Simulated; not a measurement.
# Ta2O5 (Pmmn): bands and screening cutoff converge together

Can the band sum of G0W0 be converged at a fixed screening cutoff? A test on Ta2O5 (Pmmn).

Program: an electronic-structure code. Level of theory: G0W0 on LDA, plane waves, PAW; PAW set soft_1. Results are calculated unless marked as measured.

Most raw output is cut from this account.

**1. The structure**

It takes space group Pmmn (No. 59, orthorhombic). Conventional cell: a = 3.841 Å, b = 13.037 Å, c = 3.874 Å, α = 90.00°, β = 90.00°, γ = 90.00°. Nearest to Ta lie 6 O at 1.88 to 2.21 Å. O has 3 Ta at 1.99 to 2.21 Å nearest. Nearest to O lie 2 Ta at 1.88 to 2.00 Å. Nearest to O lie 2 Ta at 1.90 Å. Farther neighbours and most contacts between anions are not listed.

The cell and positions are those that the Materials Project relaxed with its own functionals (PBE, PBE+U or r2SCAN), kept fixed. Spin-orbit coupling is left out unless a step names it.

**2. 155 empty bands, screening to 50 eV**

G0W0 replaces the xc potential by the self-energy, built once from these orbitals. Only a window of levels is corrected, while the sums run over the empty bands that the input names. This step takes PAW set soft_1 files.

The input, input.yaml:

```yaml
crystal:
  lattice:
    - [3.84085413, 0.0, 0.0]
    - [0.0, 13.0373230544, 0.0]
    - [0.0, 0.0, 3.8741645114]
  atoms:
    - { symbol: Ta, position: [0.0, 0.14579693, 0.02271197] }
    - { symbol: Ta, position: [0.5, 0.35420307, 0.97728803] }
    - { symbol: Ta, position: [0.5, 0.64579693, 0.97728803] }
    - { symbol: Ta, position: [0.0, 0.85420307, 0.02271197] }
    - { symbol: O, position: [0.5, 0.18522554, 0.00205837] }
    - { symbol: O, position: [0.0, 0.31477446, 0.99794163] }
    - { symbol: O, position: [0.0, 0.68522554, 0.99794163] }
    - { symbol: O, position: [0.5, 0.81477446, 0.00205837] }
    - { symbol: O, position: [0.0, 0.85107074, 0.50764741] }
    - { symbol: O, position: [0.5, 0.64892926, 0.49235259] }
    - { symbol: O, position: [0.5, 0.35107074, 0.49235259] }
    - { symbol: O, position: [0.5, 0.5, 0.99500122] }
    - { symbol: O, position: [0.0, 0.0, 0.00499878] }
    - { symbol: O, position: [0.0, 0.14892926, 0.50764741] }
kpoints:
  mp_grid: { grid: [4, 2, 4] }
hamiltonian:
  xc: lda
  pseudopotentials: { kind: paw, paw: { folder: soft_1 }, xc_functional: pbe }
scf:
  occupations: { method: fixed }
gw:
  n_empty_bands: 155
  ecut_chi: 50
  qp_bands: [v4, c4]
  qp_kpoints: band_edges
  screening: { model: contour_deformation }
```

Run with:

```bash
$ dft run input.yaml --threads 2 --pin off --max-ram 92160MiB --backend cuda --events-out ev --progress --plain --runs-dir out --devices 1 --max-vram 13GiB
```

The job ended after 26 s (1 × NVIDIA H100 80GB HBM3 (shared by 6 runs) with 2 threads of AMD EPYC 7R13 (Zen 3), shared host; peak memory 1.4 GiB).

This step gave:

* bands summed: 211
* RPA ε∞ on this mesh (eigenvalues): 4.698, 4.916, 7.140
* plane waves in the screening matrix: 139
* q-points in the mesh: 32
* G0W0 gap on the mesh: 3.789 eV
* k of the valence top: -0.5, -0.5, -0.5
* k of the conduction bottom: 0, 0, 0
* starting gap on the mesh: 2.214 eV
* Z at the valence top: 0.7415
* Z at the conduction bottom: 0.8011
* least direct G0W0 gap on the computed points: 4.433 eV

The gap on the mesh goes from 2.21 eV to 3.79 eV, a correction of +1.58 eV. Between the two edge states, bare exchange in place of the xc potential would open the gap by 10.71 eV, and correlation takes back 9.13 eV.

**3. 809 empty bands, screening to 50 eV**

input.yaml: that of step 2 with these lines changed.

```diff
@@ -28,3 +28,3 @@
 gw:
-  n_empty_bands: 155
+  n_empty_bands: 809
   ecut_chi: 50
```

Run time: 82 s. Hardware: 1 × NVIDIA H100 80GB HBM3 (shared by 6 runs) with 2 threads; peak memory 2.7 GiB.

This step gave:

```yaml
bands_summed: 865
rpa_eps_infinity_on_this_mesh_eigenvalues: 4.707, 4.923, 7.150
plane_waves_in_the_screening_matrix: 139
g0w0_gap_on_the_mesh: 3.645 eV
k_of_the_valence_top: -0.5, -0.5, -0.5
k_of_the_conduction_bottom: 0, 0, 0
starting_gap_on_the_mesh: 2.214 eV
least_direct_g0w0_gap_on_the_computed_points: 4.301 eV
```

Against the run with 4×2×4 mesh, 155 empty bands, screening to 50 eV, PAW set soft_1 files, the gap moves by −0.14 eV.

**4. 440 empty bands, screening to 100 eV**

Bands and screening cutoff are moved together, since each hides the error of the other.

input.yaml: that of step 3 with these lines changed.

```diff
@@ -28,4 +28,4 @@
 gw:
-  n_empty_bands: 809
-  ecut_chi: 50
+  n_empty_bands: 440
+  ecut_chi: 100
   qp_bands: [v4, c4]
```

Elapsed: 42 s, on 1 × NVIDIA H100 80GB HBM3 (shared by 6 runs) with 2 threads; peak memory 2.3 GiB.

The G0W0 gap on the mesh is 3.643 eV.

**5. 2288 empty bands, screening to 100 eV**

input.yaml: that of step 4 with these lines changed.

```diff
@@ -28,3 +28,3 @@
 gw:
-  n_empty_bands: 440
+  n_empty_bands: 2288
   ecut_chi: 100
```

It took 10 min on 1 × NVIDIA H100 80GB HBM3 (shared by 6 runs) with 2 threads; peak memory 8.5 GiB; 19 min of CPU time.

The G0W0 gap on the mesh is 3.619 eV.

**6. 155 empty bands, screening to 150 eV**

input.yaml: that of step 5 with these lines changed.

```diff
@@ -28,4 +28,4 @@
 gw:
-  n_empty_bands: 2288
-  ecut_chi: 100
+  n_empty_bands: 155
+  ecut_chi: 150
   qp_bands: [v4, c4]
```

Elapsed: 43 s, on 1 × NVIDIA H100 80GB HBM3 (shared by 6 runs) with 2 threads; peak memory 3.1 GiB; 58 s of CPU time.

The G0W0 gap on the mesh is 3.732 eV.

**7. 809 empty bands, screening to 150 eV**

input.yaml: that of step 6 with these lines changed.

```diff
@@ -28,3 +28,3 @@
 gw:
-  n_empty_bands: 155
+  n_empty_bands: 809
   ecut_chi: 150
```

Wall time 2.4 min (1 × NVIDIA H100 80GB HBM3 (shared by 6 runs) with 2 threads); peak memory 4.2 GiB.

The G0W0 gap on the mesh is 3.692 eV.

**8. 1437 empty bands, screening to 220 eV**

input.yaml: that of step 7 with these lines changed.

```diff
@@ -28,4 +28,4 @@
 gw:
-  n_empty_bands: 809
-  ecut_chi: 150
+  n_empty_bands: 1437
+  ecut_chi: 220
   qp_bands: [v4, c4]
```

Run time: 5 min. Hardware: 1 × NVIDIA H100 80GB HBM3 (shared by 6 runs) with 2 threads; peak memory 8.2 GiB.

The G0W0 gap on the mesh is 3.751 eV.

**9. 440 empty bands, screening to 300 eV**

input.yaml: that of step 8 with these lines changed.

```diff
@@ -28,4 +28,4 @@
 gw:
-  n_empty_bands: 1437
-  ecut_chi: 220
+  n_empty_bands: 440
+  ecut_chi: 300
   qp_bands: [v4, c4]
```

The job ended after 2.3 min (1 × NVIDIA H100 80GB HBM3 (shared by 6 runs) with 2 threads; peak memory 16 GiB).

The G0W0 gap on the mesh is 3.692 eV.

**10. The grid**

Start LDA, 4×2×4 mesh. Times are wall times on 1 × NVIDIA H100 80GB HBM3 (shared by 6 runs) with 2 threads of AMD EPYC 7R13 (Zen 3), shared host, good to a factor of about two.

```
cutoff (eV)  plane waves at q = 0  bands summed  gap (eV)  Σc valence (eV)  Σc conduction (eV)     time
         50                   139           211     3.789             5.00               -4.13     26 s
         50                   139           865     3.645             4.78               -4.49     82 s
        100                   433           496     3.643             4.79               -4.48     42 s
        100                   433          2344     3.619             4.64               -4.66   10 min
        150                   815           211     3.732             5.13               -4.05     43 s
        150                   815           865     3.692             4.61               -4.62  2.4 min
        220                  1467          1493     3.751             4.45               -4.72    5 min
        300                  2317           496     3.692             4.77               -4.45  2.3 min
```

**11. Results**

```json
{
 "211 bands, 50 eV": "3.789 eV",
 "865 bands, 50 eV": "3.645 eV",
 "496 bands, 100 eV": "3.643 eV",
 "2344 bands, 100 eV": "3.619 eV",
 "211 bands, 150 eV": "3.732 eV",
 "865 bands, 150 eV": "3.692 eV",
 "1493 bands, 220 eV": "3.751 eV",
 "496 bands, 300 eV": "3.692 eV",
 "estimated limit along the diagonal": "3.83 eV",
 "mesh and start": "4×2×4, LDA"
}
```

At 50 eV, going from 211 to 865 bands moves the gap by −0.14 eV. At 100 eV, going from 496 to 2344 bands moves the gap by −0.02 eV. At 150 eV, going from 211 to 865 bands moves the gap by −0.04 eV. At 211 bands, raising the cutoff from 50 to 150 eV moves it by −0.06 eV. At 865 bands, raising the cutoff from 50 to 150 eV moves it by +0.05 eV. At 496 bands, raising the cutoff from 100 to 300 eV moves it by +0.05 eV. Along the diagonal, where both rise together, the two highest rungs point to 3.83 eV. Gaps are over the mesh's points; an edge off the mesh would be missed. A low cutoff hides what high bands add, so a band series at one cutoff can look settled before the gap is. The 4×2×4 mesh is coarse for this cell (its supercell is 15 Å along the shortest edge). The RPA ε∞ on it, from the LDA start, is 4.60, 4.82 and 6.99; such meshes misread the long-range screening, most where the gap is narrow. The many-body steps are scalar-relativistic: spin-orbit coupling is not in them.

[Paths, hosts, dates, memory and timing lines, banners, echoed tables and standing remarks are left out of the program output.]

[Logs are printed without paths, hosts, clocks, repeated set-up lines and the standing remarks that a program may print on its own settings, such as how far it seeks lower states.]

[Runs of the session that timed out or met a known fault of the program may be left out.]

[Cells called generated may have been cut or substituted from an entry of the Crystallography Open Database or the Materials Project.]

[Hosts, paths, dates, database ids (printed as entryN), source tags and the programs' standing remarks are cut or masked in the printed files.]
